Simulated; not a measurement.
# GaN (F-43m): P_N, q = 0, part 2 of 2

One charge state (0) of a substitutional impurity in GaN (F-43m), run in a cell of 54 host atoms with 1 N taken out and 1 P put in.

Plane-wave PAW DFT, r2SCAN; relaxation and single points of a defect supercell.

So far: Set-up; Relaxation, r2SCAN.

## Step 3: Single point

Level of this step: plane-wave PAW DFT, r2SCAN; single point of a neutral defect supercell on the structure relaxed with r2SCAN; PAW set soft_1.

This run also reports how far each state near the gap is spread.

q0.point/input.yaml reads:

```yaml
crystal:
  checkpoint: "../q0.relax.run"
  host: checkpoint
basis:
  ecutwfc: 500
  xc_grid: 2
hamiltonian:
  xc: r2scan
  pseudopotentials: { kind: paw, paw: { folder: soft_1 } }
kpoints:
  mp_grid: { grid: [2, 2, 2], shift: [0.5, 0.5, 0.5] }
scf:
  occupations: { method: fixed }
  max_iter: 100
output:
  forces: true
  eigenvalues: true
  charged_corrections:
    epsilon: 6.0
    static_epsilon: 10.56
    defect_position: [0.416667, 0.416667, 0.416667]
  eigenstates: { localisation: true }
  populations: true
  band_densities: [{ bands: [v1, v1] }, { bands: [c1, c1] }]
  write_density: true
  write_potential: true
  volumetric_format: npy
  elf: true
checkpoint:
  read: "../q0.relax.run"
  write: "../q0.point.run"
  compress: false
  write_wavefunctions: false
  write_every: 100000
```

Run with:

```console
dft run input.yaml --threads 4 --pin off --max-ram 7536MiB --backend cpu --events-out ev --progress --plain --runs-dir out
```

Numbers of over 12 decimals in the logs are rounded to 6 here.

What it wrote:

```text
[...]
Warning: at least one further symmetry operation maps every atom of the structure, as the run holds it, onto an atom to within 2.96e-5 (fractional), and is not used: no operation is sought that the atoms, as the run holds them, miss by more than 2.00e-5, [...]
crystal.checkpoint: the structure is that of <dir>, a `relax` run, at its step 5: its result, under r2scan at a charge of 0 e; 54 atoms read, 0 with a starting moment; crystal.structure_sha256 for this input is
[...]
Crystal: 54 atoms, lattice volume = 614.353 Å³
Basis set: ecut = 500 eV, 15593 PW (Γ), exchange–correlation on 144×144×144 points (8 copies of the dense FFT grid, shifted against one another)
Bands: 297, of which v1, the nominal top of the filled ones, is band 243 counted from 1 (242 counted from 0)
Symmetry: 1 space group operations
[...]
k-points: 4 of 8 (time reversal used)
[...]
SCF iter   1: F=—  HF=-113133.846411 eV  |F-HF|=—  |Δ(HF+E_count)|=         —  Δρ=1.97e-6  dr2=2.79e-8  dr2_τ=3.99e-10  ethr=1.82e-11  ⟨swp⟩=3.0  Hψ=2931  notcnv=0
[...]
SCF iter   2: F=-113133.846411 eV  HF=-113133.846411 eV  |F-HF|=2.33e-9  |Δ(HF+E_count)|=   4.45e-9  Δρ=1.32e-6  dr2=1.24e-8  dr2_τ=1.83e-10  ethr=5.75e-12  ⟨swp⟩=6.8  Hψ=5997  notcnv=0
SCF 1 converged in 2 iterations: F = -113133.846411 eV  dr2 = 1.24e-8
[...]
SCF converged after 2 iterations
Free energy (F): -113133.846411 eV
[...]
Internal energy: -113133.846411 eV  (E = F + TS)
E sigma→0 (E₀):  -113133.846411 eV
Fermi energy:    9.924923 eV
[...]
--- Forces (eV/Å), atoms counted from 1 ---
  atom   1  Ga     0.00012902     0.00036230     0.00051517
  atom   2  N     -0.00068385     0.00009666    -0.00006669
  [... 24 atoms left out ...]
  atom  27  Ga    -0.00024830    -0.00193777    -0.00235030
  atom  28  P      0.00081010     0.00164315     0.00120886
  atom  29  Ga     0.00205217     0.00088424    -0.00284938
  atom  30  N      0.00085019     0.00005503     0.00103174
  [... 2 atoms left out ...]
  atom  33  Ga     0.00073650    -0.00379295     0.00041993
  atom  34  N     -0.00030607     0.00119718     0.00021221
  [... 5 atoms left out ...]
  atom  40  N     -0.00023651     0.00081787    -0.00012481
  [... 3 atoms left out ...]
  atom  44  N     -0.00039825     0.00107992     0.00080888
  atom  45  Ga    -0.00283038     0.00039386     0.00143576
  atom  46  N      0.00124404     0.00038833     0.00085001
  [... 8 atoms left out ...]
  max |Σ_I F_I| component: 1.54e-3 eV/Å
--- Band table (eV) ---
[...]
[... further k-points left out ...]
--- Löwdin populations: 54 sites ---
  site symbol       q [e]
     0     Ga     12.1626
     1      N      5.8077
  [... 24 atoms left out ...]
    26     Ga     12.3292
    27      P      5.1788
    28     Ga     12.3291
    29      N      5.8075
  [... 2 atoms left out ...]
    32     Ga     12.3291
    33      N      5.8075
  [... 5 atoms left out ...]
    39      N      5.8077
  [... 3 atoms left out ...]
    43      N      5.8077
    44     Ga     12.3291
    45      N      5.8075
  [... 8 atoms left out ...]
  spilling = 0.001693 (of n_electrons = 486.000000)
--- Band densities, each state counted as filled ---
  window                                       electrons  max residual (eV)  cut levels
  bands: [v1, v1]                               2.000000             3.4e-9           1
  bands: [c1, c1]                               2.000000             1.1e-4           0
```

The job ended after 56 s (4 threads of Arm Neoverse V1, shared host; peak memory 4.3 GiB; 3.7 min of CPU time).

From eigenstates.tsv, first k-point; energies on the run's zero. The participation number counts the atoms that a state is spread over, of 54; bands count from 0.

| spin | band | energy (eV) | occupation | participation | largest share on | share |
| --- | --- | --- | --- | --- | --- | --- |
| both | 237 | 8.946 | 2.00 | 30.7 | N54 | 0.06 |
| both | 238 | 9.292 | 2.00 | 28.0 | N52 | 0.06 |
| both | 239 | 9.292 | 2.00 | 28.0 | N6 | 0.06 |
| both | 240 | 9.425 | 2.00 | 8.8 | P28 | 0.27 |
| both | 241 | 9.925 | 2.00 | 11.1 | P28 | 0.22 |
| both | 242 | 9.925 | 2.00 | 11.1 | P28 | 0.22 |
| both | 243 | 12.496 | 0.00 | 52.8 | N2 | 0.03 |
| both | 244 | 14.025 | 0.00 | 48.3 | Ga27 | 0.05 |
| both | 245 | 14.123 | 0.00 | 47.1 | Ga33 | 0.05 |
| both | 246 | 14.123 | 0.00 | 47.1 | Ga45 | 0.04 |
| both | 247 | 14.289 | 0.00 | 50.0 | Ga27 | 0.03 |

Under r2SCAN at the first k-point of a 2×2×2 shifted mesh, the highest filled state is spread over 11 of 54 atoms, and the lowest empty one, 2.57 eV above it, is spread over 53 of 54 atoms.

Löwdin populations of the atoms near the centre, and their excess over far atoms of the same element, which can also hold differences between inequivalent host sites (the log counts sites from 0):

| atom | distance from the centre (Å) | electrons | excess |
| --- | --- | --- | --- |
| P28 | 0.00 | 5.179 | - |
| Ga45 | 2.17 | 12.329 | 0.163 |
| Ga29 | 2.17 | 12.329 | 0.163 |
| Ga33 | 2.17 | 12.329 | 0.163 |
| Ga27 | 2.17 | 12.329 | 0.163 |
| N46 | 3.23 | 5.808 | 0.001 |
| N44 | 3.23 | 5.808 | 0.001 |
| N40 | 3.23 | 5.808 | 0.001 |

Smooth density of the highest filled band in the ac plane at fractional y = 0.417, through the centre, with atoms of N and P within 0.45 Å of it.

Ten steps, logarithmic in the rise over the least value, from '0' (0.00 Å⁻³) to '9' (0.18 Å⁻³), each cell a mean:
```
000111001012332000002455311
210000001111111000000122212
432000002332100000100000124
764100002454210001221000135
896211000367410001353100025
687752100146410000244210013
138974100147741000013531000
025774212024542000002332000
002442123311232100000111000
000110245542000000000000000
000001357775300001100000001
310001367886421012320000012
552210257886442103563321013
565531135652465411576653112
244652013444787641254664211
012443101246788753012244210
000121100124677653200012111
000000000012455542100000000
110000001110123211222100000
221000002342100013564200001
353100001465300014797300001
244310000256310013698542000
013531000136530001237985210
001332000025542000015886410
```
Columns run along a (9.5 Å), rows up along c (9.5 Å). Atoms in or near the plane, at fractional coordinates: N at (0.08, 0.08), N at (0.08, 0.42), N at (0.08, 0.76), N at (0.42, 0.08), P at (0.42, 0.42), N at (0.42, 0.76), N at (0.75, 0.08), N at (0.75, 0.42), N at (0.75, 0.75).

Smooth density of the lowest empty band in the ac plane at fractional y = 0.417, through the centre, with atoms of N and P within 0.45 Å of it.

Ten even steps from '_' (0.000 Å⁻³) to '@' (0.050 Å⁻³), each cell a mean:
```
________________________________......________________
____________________________________..________________
______________________________________________________
__..__________________________________________________
::==--..__________..==--..__________::++--..__________
..==##==__________..****--__________::##%%++..________
__..==++..__________::++==..__________::**##::________
______....____________....______....____..::..____....
..______________________________......____________....
....______________________________....______________..
______________________________________________________
______________________________________________________
..--::______________________________..--::..__________
..==**==____________________________..==**==..________
__::****::____________________________::****::________
____..::..______________________________..::..________
______________________________________________________
______________________________________________________
______________________________________________________
__..__________________________________________________
::**++..__________..==--..__________..----..__________
..##@@**..________..**##--__________..==##++..________
__--##%%--__________--++==..__________..==**::________
____..::..____________....______....____..::..________
```
Columns run along a (9.5 Å), rows up along c (9.5 Å). Atoms in or near the plane, at fractional coordinates: N at (0.08, 0.08), N at (0.08, 0.42), N at (0.08, 0.76), N at (0.42, 0.08), P at (0.42, 0.42), N at (0.42, 0.76), N at (0.75, 0.08), N at (0.75, 0.42), N at (0.75, 0.75).

ELF in the ac plane at fractional y = 0.417, through the centre, with atoms of N and P within 0.45 Å of it. It is the smooth field of the valence electrons, not physical close to the nuclei.

Values, 13 rows by 16 columns, each cell a mean:
```
0.20 0.33 0.45 0.29 0.18 0.19 0.29 0.48 0.41 0.19 0.18 0.22 0.42 0.49 0.24 0.18
0.52 0.39 0.13 0.06 0.24 0.48 0.49 0.24 0.06 0.15 0.42 0.48 0.30 0.08 0.09 0.39
0.73 0.55 0.59 0.18 0.32 0.74 0.55 0.68 0.31 0.17 0.67 0.66 0.65 0.45 0.12 0.56
0.67 0.48 0.77 0.38 0.20 0.50 0.60 0.61 0.65 0.19 0.39 0.68 0.46 0.77 0.26 0.27
0.24 0.52 0.59 0.32 0.22 0.23 0.38 0.57 0.51 0.20 0.17 0.32 0.59 0.62 0.26 0.17
0.30 0.22 0.10 0.10 0.43 0.60 0.53 0.23 0.09 0.14 0.27 0.29 0.19 0.11 0.11 0.25
0.76 0.70 0.38 0.11 0.56 0.72 0.60 0.63 0.30 0.13 0.63 0.76 0.68 0.31 0.10 0.56
0.71 0.31 0.74 0.31 0.45 0.73 0.15 0.27 0.78 0.31 0.46 0.65 0.35 0.75 0.24 0.39
0.38 0.67 0.74 0.39 0.23 0.50 0.74 0.57 0.83 0.45 0.22 0.45 0.69 0.73 0.31 0.19
0.21 0.21 0.26 0.19 0.19 0.22 0.33 0.44 0.45 0.29 0.21 0.21 0.23 0.25 0.17 0.19
0.67 0.59 0.25 0.06 0.30 0.60 0.60 0.31 0.07 0.11 0.49 0.63 0.48 0.15 0.08 0.45
0.72 0.38 0.70 0.27 0.27 0.73 0.45 0.66 0.42 0.16 0.61 0.63 0.49 0.60 0.17 0.45
0.54 0.64 0.77 0.46 0.19 0.41 0.68 0.67 0.66 0.20 0.27 0.66 0.59 0.79 0.31 0.21
```
Columns run along a (9.5 Å), rows up along c (9.5 Å). Atoms in or near the plane, at fractional coordinates: N at (0.08, 0.08), N at (0.08, 0.42), N at (0.08, 0.76), N at (0.42, 0.08), P at (0.42, 0.42), N at (0.42, 0.76), N at (0.75, 0.08), N at (0.75, 0.42), N at (0.75, 0.75).

From the caveats of place-levels on the r2SCAN run of this state at a 2×2×2 shifted mesh, each cut to its opening words:

- charge 0: its alignment with the host at atomic sites is doubtful: the mean over the far sites moves by +0.0735 eV from their farther parts to their nearer, more than [...]

## Step 4: Outcome

```yaml
charge: 0
total_moment: none, the run has no spin polarisation
energy_gained_in_the_first_finished_relaxation_of_this_state_as_set_up: 3.63 eV, from the randomly displaced start
largest_displacement_from_the_ideal_sites: 0.22 Å
neighbours_of_p28: Ga 2.17, Ga 2.17, Ga 2.17, Ga 2.17, N 3.23, N 3.23, N 3.23, N 3.23, N 3.23, N 3.23, N 3.23, N 3.23, N 3.23, N 3.23 Å
move_of_p28_off_its_site: 0.00 Å
highest_filled_state_at_the_first_k_point: spread over 11 of 54 atoms
lowest_empty_state_at_the_first_k_point: 2.57 eV above it, spread over 53 of 54 atoms
```

What this shows: At charge 0 the cell relaxes by 3.63 eV from its start (a figure that depends in part on that start) in its first finished relaxation; after the last one (r2SCAN) atoms stand up to 0.22 Å from the ideal sites; at the first k-point the highest filled state is spread over 11 of 54 atoms and the lowest empty one lies 2.57 eV above it. place-levels (r2SCAN) holds charge 0 at 0 μB, and puts (+1/0) at 0.02 eV and (0/−1) at 2.21 eV (with band filling) above the valence top, with a gap of 2.17 eV. The energy fell by 3.634 eV from the randomly displaced start; against the sites as typed, Ga33 ends farthest off, by 0.22 Å, once the mean shift is taken out. Limits: r2SCAN makes the gap too small and tends to spread out bound carriers.

[Logs are printed without paths, hosts, clocks, repeated set-up lines and the standing remarks that a program may print on its own settings, such as how far it seeks lower states.]

[Hosts, paths, dates, database ids (printed as entryN), source tags and the programs' standing remarks are cut or masked in the printed files.]

[A defect's name tells the site on which it was built; relaxed atoms can leave that site.]

[For some hosts the program warned that the k-mesh of the response run may be too coarse for force constants and the static dielectric constant; such warnings are not shown here.]
